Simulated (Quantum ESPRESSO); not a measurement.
Entries from a set of simulations; values are calculated unless marked as measured.

```json
{"subject": "Nb (Im-3m): pw.x, ph.x and EPW", "lattice_ang": [[-1.6366, 1.6366, 1.6366], [1.6366, -1.6366, 1.6366], [1.6366, 1.6366, -1.6366]], "atoms": [["Nb", 0.0, 0.0, 0.0]], "method": "DFT PBEsol, scalar-relativistic, plane waves, PseudoDojo 0.4.1 norm-conserving pseudopotentials", "program": "Quantum ESPRESSO 7.5", "settings_of_one_run": "cutoff 1115.7 eV, cold occupations, smearing width 0.2721 eV, n Wannier 9, projections Nb: s;p;d, frozen window top 2.5 eV over the Fermi level, coarse k mesh 8×8×8, 4×4×4 q-mesh, 12×12×12 k-mesh", "cost": "6 runs, 12 min in all on 8 MPI ranks of Arm Neoverse V2, shared host (the runs of this entry)", "notes": "A branch goes imaginary (drawn negative), down to -37.7 cm⁻¹ between Γ and H, between computed points or near Γ, where interpolation can make such dips. Off the zone centre all modes solved on the 4×4×4 mesh are real, but the Fourier interpolation between them turns a branch imaginary, down to 37.7i cm⁻¹. Force constants of long range, as near Kohn anomalies, are cut off by so coarse a mesh; a finer q mesh is needed before couplings can be summed, so the chain stops without λ or ρ.", "results": {"lowest_solved_frequency_off_the_zone_centre": "69.4 cm⁻¹", "lowest_interpolated_frequency_on_the_path": "-37.7 cm⁻¹", "band_error_of_the_wannier_functions": "7 meV r.m.s."}}
```

[The logs of pw.x and epw.x are selected lines.]

[Logs are printed without paths, hosts, clocks, repeated set-up lines and the standing remarks that a program may print on its own settings, such as how far it seeks lower states.]

[Hosts, paths, dates, database ids (printed as entryN), source tags and the programs' standing remarks are cut or masked in the printed files.]
